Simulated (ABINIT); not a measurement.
A series of runs on MgO (P6_3/mmc).

The structure is hexagonal, space group P6_3/mmc (No. 194). Conventional cell: a = 3.486 Å, b = 3.486 Å, c = 4.178 Å, α = 90.00°, β = 90.00°, γ = 120.00°. Mg has 5 O at 2.01 to 2.09 Å nearest. O has 5 Mg at 2.01 to 2.09 Å nearest. Farther neighbours and most contacts between anions are not listed.

```
Mg O
1.0
     3.48638    0.00000    0.00000
    -1.74319    3.01929    0.00000
     0.00000    0.00000    4.17804
Mg O
2 2
Cartesian
  1.7432 1.0064 3.1335
  0.0000 2.0129 1.0445
  1.7432 1.0064 1.0445
  0.0000 2.0129 3.1335
```

The cell and positions are those that the Materials Project relaxed with its own functionals (PBE, PBE+U or r2SCAN), kept fixed. This is not the form that MgO usually takes at ambient conditions.

One G0W0 run on PBEsol (3×3×4 mesh, 167 bands, screening to 179.6 eV, Godby-Needs plasmon pole) corrected all points of the mesh. The rows give the highest filled level at some of them and its correction, each set counted from its own valence top. Program: ABINIT 10.8.3.

```tsv
k point	PBEsol level (eV)	correction (eV)
(0.000, 0.000, 0.500)	-1.285	-0.225
(0.333, 0.000, 0.500)	-0.8566	-0.173
(0.333, 0.000, 0.000)	-0.56	-0.114
(0.333, 0.333, 0.500)	-0.3737	-0.093
Γ	0	0.000
```

**Question.** Fit the values against the PBEsol level by a straight line and predict the withheld point, (0.333, 0.000, 0.250) (PBEsol level = -0.5058). How good is the prediction?

Least squares: the means are x = -0.615 and y = -0.121 eV; Σ(x − x̄)(y − ȳ) = 0.1639 and Σ(x − x̄)² = 0.9465, so the slope is 0.1732.

correction: -0.015 +0.1732 x eV, with an r.m.s. residual of 0.012 eV. It predicts -0.102 eV; the run gave -0.114 eV, a miss of −0.012 eV, 5 % of the range of the series. The prediction is good.

A rigid shift has slope zero. Here the highest filled band is stretched by 17.3 %, and over these points the correction spans 0.23 eV.

Limits: not at the basis limit; coarse k mesh.

Wall times in the study that this comes from, which may hold more runs than are used here (ABINIT, PBEsol, MgO, 4 atoms, cutoff 38 Ha), all on 8 MPI ranks of Arm Neoverse V2, shared host:

| run | k-mesh | bands | screening cutoff | frequencies | wall time |
| --- | --- | --- | --- | --- | --- |
| SCF | 6×6×6 | – | – | – | 11 s |
| states at fixed density | 3×3×4 | 175 | – | – | 51 s |
| screening | 3×3×4 | 167 | 6.6 Ha | plasmon pole | 19 s |
| G0W0 self-energy | 3×3×4 | 167 | 6.6 Ha | plasmon pole | 2.3 min |

Each time is that of one step. Some steps read the files of earlier runs, which need not all be listed here.

[Paths, hosts, dates, memory and timing lines, banners, echoed tables and standing remarks are left out of the program output.]

[Logs are printed without paths, hosts, clocks, repeated set-up lines and the standing remarks that a program may print on its own settings, such as how far it seeks lower states.]

[Runs of the session that timed out or met a known fault of the program may be left out.]

[Hosts, paths, dates, database ids (printed as entryN), source tags and the programs' standing remarks are cut or masked in the printed files.]

[G0W0 gaps are taken among the corrected bands and points alone; a level outside them can change the order at an edge.]

[Where the unnamed code stands beside ABINIT at settings called matched, ABINIT's density can come from a denser mesh and the files from another edition; pairs whose starting gaps differed by over 0.03 eV were left out, so agreement reads better than it is.]
